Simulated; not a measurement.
# SiO2 (P3_121): Si_i (8-fold void), q = +3, part 2 of 2

Aim: the structure, spin and electronic states of Si_i (8-fold void) in SiO2 (P3_121) with charge +3. The model is a cell of 72 host atoms with 1 Si put in.

Plane-wave PAW DFT, r2SCAN; relaxation and single points of a defect supercell at fixed charge in a uniform background.

So far. Step 2 (Geometry, r2SCAN): Among the atoms that came to bonding distance: O44–Si73 1.78 Å (from 2.39); O54–Si73 1.79 Å (from 2.26).

## Step 3: Single point on the relaxed structure

Level of this step: plane-wave PAW DFT, r2SCAN; single point of a charged defect supercell on the structure relaxed with r2SCAN; PAW set soft_1.

Defect states can disperse in a cell of this size, so the energy is taken again at a 2×2×2 shifted mesh, on the relaxed structure. This run also reports how far each state near the gap is spread, and the spin density at the nuclei.

The sampling is now a 2×2×2 shifted mesh.

Input file qp3_M1.point/input.yaml:

```yaml
crystal:
  checkpoint: "../qp3_M1.relax.run"
  host: checkpoint
total_charge: 3
basis:
  ecutwfc: 500
  xc_grid: 2
hamiltonian:
  xc: r2scan
  pseudopotentials: { kind: paw, paw: { folder: soft_1 } }
kpoints:
  mp_grid: { grid: [2, 2, 2], shift: [0.5, 0.5, 0.5] }
magnetization:
  spin_polarized: true
  initial_magnetization: 1
  spin_locking: { lock_magnetization: hard }
scf:
  occupations: { method: fermi_dirac, width: 0.01 }
  max_iter: 80
output:
  forces: true
  eigenvalues: true
  charged_corrections:
    epsilon: [2.49, 2.49, 2.52]
    static_epsilon: [4.64, 4.64, 4.86]
    defect_position: [1.0, 0.173454, 0.083333]
  eigenstates: { localisation: true }
  populations: true
  efg: {}
checkpoint:
  read: "../qp3_M1.relax.run"
  write: "../qp3_M1.point.run"
  compress: false
  write_wavefunctions: false
  write_every: 100000
```

Launch:

```sh
$ dft run input.yaml --threads 8 --pin off --max-ram 22609MiB --backend cpu --events-out ev --progress --plain --runs-dir out
```

Numbers of over 12 decimals in the logs are rounded to 6 here.

The program printed:

```text
[...]
crystal.checkpoint: the structure is that of <dir>, a `relax` run, at its step 19: its result, under r2scan at a charge of 3 e; 73 atoms read, 0 with a starting moment; crystal.structure_sha256 for this input is
[...]
Crystal: 73 atoms, lattice volume = 908.797 Å³
Basis set: ecut = 500 eV, 23025 PW (Γ), exchange–correlation on 144×144×160 points (8 copies of the dense FFT grid, shifted against one another)
Bands: 266, of which v1, the nominal top of the filled ones, is band 193 counted from 1 (192 counted from 0)
Symmetry: 1 space group operations
[...]
k-points: 4 of 8 (time reversal used)
[...]
Stability of the state it starts from, as read at its close in the collinear treatment: not read, because the mixer in use, unlike msr1, does not test its closes by its own steps (another_mixer); its run was given moments
Starting moments: Σ|m| = 1 μB on 73 of 73 sites; this step starts from the density that it was given
[...]
SCF iter   6: F=-43372.326132 eV  HF=-43372.326132 eV  |F-HF|=3.87e-9  |Δ(HF+E_count)|=   1.80e-8  Δρ=9.47e-7 (↑9.47e-7 ↓9.20e-7)  dr2=2.73e-8  dr2_τ=2.52e-10  dr2_m=1.08e-10  M=1.000 μB ∫|m|=1.086 μB  ethr=2.00e-11  ⟨swp⟩=3.0  Hψ=4908  notcnv=0
SCF 1 converged in 6 iterations: F = -43372.326132 eV  dr2 = 2.73e-8
[...]
this state was not tested for a lower state beside it, because the mixer in use, unlike msr1, does not test its closes by its own steps (another_mixer; see scf.mixing.algorithm and scf.lower_state_search)
SCF converged after 6 iterations
Magnetization: 1.0000 μB (193.0000 up, 192.0000 down)
Absolute magnetization: 1.0865 μB (∫|ρ↑−ρ↓|, with the PAW one-centre terms)
[...]
Per-site moments (μB) at R_I (Å): [(-0.000586541, 0.652538), (0.000204121, 0.642872), (0.000527263, 0.660482), [... 70 left out ...]
Free energy (F): -43372.326132 eV
[...]
Internal energy: -43372.326132 eV  (E = F + TS)
E sigma→0 (E₀):  -43372.326132 eV
Fermi energy:    4.786045 (↑ 6.165837, ↓ 4.194314) eV
[...]
--- Forces (eV/Å), atoms counted from 1 ---
  atom   1  Si    -0.00383501     0.00645012     0.00136970
  atom   2  Si    -0.00468208     0.00027253     0.00166708
  [... 3 atoms left out ...]
  atom   6  O     -0.00799826     0.00255524    -0.00272257
  atom   7  O     -0.00055169    -0.00094345    -0.00691576
  [... 3 atoms left out ...]
  atom  11  Si    -0.00046104     0.00076775    -0.01284214
  [... 1 atom left out ...]
  atom  13  O     -0.00266019    -0.01172591     0.01757815
  [... 30 atoms left out ...]
  atom  44  O      0.01620799    -0.00622962     0.00290218
  [... 9 atoms left out ...]
  atom  54  O      0.00173157    -0.00511237     0.00285642
  [... 4 atoms left out ...]
  atom  59  O     -0.00168523     0.00793766     0.00299291
  [... 13 atoms left out ...]
  atom  73  Si     0.00011863     0.00989628    -0.00438486
  max |Σ_I F_I| component: 1.73e-3 eV/Å
--- PAW observables at the nuclei: V_zz in 10²¹ V/m², potentials from the cell's mean, atoms counted from 1 ---
  atom   1  Si V_zz =    -2.816457   η = 0.5122   by run symmetry: allowed
            electrostatic potential = -1353.745661 V   contact ρ = 12845.036811 e/Å³   contact ρ_s (e/Å³): all electrons -0.050481, valence -0.048846
  atom   2  Si V_zz =    +6.427998   η = 0.8447   by run symmetry: allowed
[...]
atom   6  O  V_zz =    -9.808077   η = 0.0577   by run symmetry: allowed
[...]
atom   7  O  V_zz =    +8.056487   η = 0.9086   by run symmetry: allowed
[...]
atom  11  Si V_zz =    +6.638067   η = 0.3552   by run symmetry: allowed
[...]
atom  13  O  V_zz =    +9.286697   η = 0.3717   by run symmetry: allowed
[...]
atom  44  O  V_zz =    -9.796384   η = 0.3103   by run symmetry: allowed
[...]
atom  54  O  V_zz =   -10.950660   η = 0.1005   by run symmetry: allowed
[...]
atom  59  O  V_zz =    -9.142536   η = 0.6324   by run symmetry: allowed
[...]
atom  73  Si V_zz =    -4.423971   η = 0.6969   by run symmetry: allowed
[...]
F Makov-Payne    = n/a  (the rows are of the electrons' constant alone; dft place-levels tells what screens the charge)
[...]
--- Band table (eV; the first three rows and the last of 8) ---
[...]
[... further k-points left out ...]
--- Löwdin populations: 73 sites ---
  site symbol       q [e]    m [muB]
     0     Si      2.1954    -0.0067
     1     Si      2.1772     0.0043
  [... 3 atoms left out ...]
     5      O      6.7084     0.0350
     6      O      6.7549     0.0953
  [... 3 atoms left out ...]
    10     Si      2.1883    -0.0035
  [... 1 atom left out ...]
    12      O      6.7539     0.0388
  [... 30 atoms left out ...]
    43      O      6.7000     0.0293
  [... 9 atoms left out ...]
    53      O      6.6989     0.0419
  [... 4 atoms left out ...]
    58      O      6.7394     0.0443
  [... 13 atoms left out ...]
    72     Si      2.6342     0.6814
  spilling = 0.013548 (of n_electrons = 385.000000)
```

The job ended after 2.2 min (8 threads of Arm Neoverse V2, shared host; peak memory 10 GiB; 17 min of CPU time).

Under r2SCAN at a 2×2×2 shifted mesh the largest force component on this structure is 0.02 eV/Å.

States next to the filling edge at the first k-point, on the run's own zero (eigenstates.tsv). The participation number counts the atoms that a state is spread over, of 73; bands count from 0.

| spin | band | energy (eV) | occupation | participation | largest share on | share |
| --- | --- | --- | --- | --- | --- | --- |
| down | 186 | 2.244 | 1.00 | 25.7 | O9 | 0.09 |
| down | 187 | 2.303 | 1.00 | 21.1 | O69 | 0.12 |
| down | 188 | 2.401 | 1.00 | 20.2 | O33 | 0.11 |
| down | 189 | 2.425 | 1.00 | 19.3 | O70 | 0.13 |
| down | 190 | 2.510 | 1.00 | 21.3 | O50 | 0.10 |
| down | 191 | 2.538 | 1.00 | 17.5 | O32 | 0.15 |
| down | 192 | 5.866 | 0.00 | 3.9 | Si73 | 0.48 |
| down | 193 | 9.114 | 0.00 | 17.4 | Si73 | 0.18 |
| down | 194 | 9.372 | 0.00 | 20.8 | Si73 | 0.14 |
| down | 195 | 9.659 | 0.00 | 18.8 | Si73 | 0.15 |
| down | 196 | 10.041 | 0.00 | 25.3 | Si73 | 0.12 |
| up | 187 | 2.301 | 1.00 | 20.9 | O69 | 0.12 |
| up | 188 | 2.400 | 1.00 | 20.3 | O33 | 0.11 |
| up | 189 | 2.424 | 1.00 | 19.2 | O70 | 0.13 |
| up | 190 | 2.509 | 1.00 | 21.3 | O50 | 0.10 |
| up | 191 | 2.536 | 1.00 | 17.6 | O32 | 0.15 |
| up | 192 | 3.719 | 1.00 | 4.0 | Si73 | 0.45 |
| up | 193 | 8.611 | 0.00 | 6.7 | Si73 | 0.35 |
| up | 194 | 8.975 | 0.00 | 10.8 | Si73 | 0.24 |
| up | 195 | 9.216 | 0.00 | 12.1 | Si73 | 0.22 |
| up | 196 | 9.855 | 0.00 | 31.0 | Si73 | 0.09 |
| up | 197 | 10.250 | 0.00 | 31.7 | Si73 | 0.09 |

Under r2SCAN at the first k-point of a 2×2×2 shifted mesh, the highest filled state is spin up, spread over 4 of 73 atoms, and the lowest empty one, 2.15 eV above it, is spin down, spread over 4 of 73 atoms.

Valence electrons by atom (Löwdin), nearest atoms first, with the excess over far atoms of the same element, which can also hold differences between inequivalent host sites (the log counts sites from 0):

| atom | distance from the centre (Å) | electrons | excess |
| --- | --- | --- | --- |
| Si73 | 0.23 | 2.634 | 0.454 |
| O54 | 1.66 | 6.699 | -0.079 |
| O6 | 1.80 | 6.708 | -0.070 |
| O44 | 1.98 | 6.700 | -0.078 |
| O59 | 2.36 | 6.739 | -0.038 |
| O13 | 2.41 | 6.754 | -0.024 |
| O7 | 2.42 | 6.755 | -0.023 |
| Si11 | 2.73 | 2.188 | 0.008 |

The largest moments in the atoms' spheres: Si73 0.20, O7 0.09, O59 0.05, O54 0.04, O13 0.04, O6 0.04 μB.

Contact couplings A = (2/3) μ0 ge μB gN μN ρs / (2S h), for each element's most abundant magnetic isotope:

| atom | isotope | distance from the centre (Å) | contact spin density (e/Å³) | A (MHz) |
| --- | --- | --- | --- | --- |
| Si73 | 29Si | 0.23 | 19.4 | -2549.9 |
| O7 | 17O | 2.42 | 1.18 | -106.3 |
| O59 | 17O | 2.36 | 0.733 | -65.8 |
| O54 | 17O | 1.66 | 0.730 | -65.6 |
| O6 | 17O | 1.80 | 0.520 | -46.7 |
| O44 | 17O | 1.98 | 0.380 | -34.1 |
| O13 | 17O | 2.41 | 0.291 | -26.1 |
| Si37 | 29Si | 3.05 | 0.108 | -14.2 |
| Si1 | 29Si | 2.78 | -0.0505 | 6.6 |
| O49 | 17O | 4.20 | 0.0386 | -3.5 |

## Step 4: Summary of results

* charge: +3
* total moment: 1.00 μB, locked in the input
* energy gained in the first finished relaxation of this state as set up: 7.01 eV, from the start as set up
* largest displacement from the places given at the start: 0.67 Å
* neighbours of Si73: O 1.78, O 1.79, O 1.85, O 2.21, O 2.45, O 2.58 Å
* highest filled state at the first k-point: spin up, spread over 4 of 73 atoms
* lowest empty state at the first k-point: 2.15 eV above it, spin down, spread over 4 of 73 atoms
* largest contact hyperfine coupling: -2550 MHz (29Si, Si73)

At charge +3 the cell relaxes by 7.01 eV from its start (a figure that depends in part on that start) in its first finished relaxation; after the last one (r2SCAN) atoms stand up to 0.67 Å from the places given at the start; at the first k-point the highest filled state is spread over 4 of 73 atoms and the lowest empty one lies 2.15 eV above it. The energy fell by 7.008 eV from the randomly displaced start; against the sites as typed, O54 ends farthest off, by 0.67 Å, once the mean shift is taken out. Atoms in the farther half of the cell moved by 0.11 Å (median): the host may distort by itself, the coarse k-points may move its atoms, or the cell is too small for the defect's strain, so these moves and energies may not be those of an isolated defect. What this leaves open: r2SCAN makes the gap too small and tends to spread out bound carriers.

[Logs are printed without paths, hosts, clocks, repeated set-up lines and the standing remarks that a program may print on its own settings, such as how far it seeks lower states.]

[Hosts, paths, dates, database ids (printed as entryN), source tags and the programs' standing remarks are cut or masked in the printed files.]

[A defect's name tells the site on which it was built; relaxed atoms can leave that site.]

[For some hosts the program warned that the k-mesh of the response run may be too coarse for force constants and the static dielectric constant; such warnings are not shown here.]
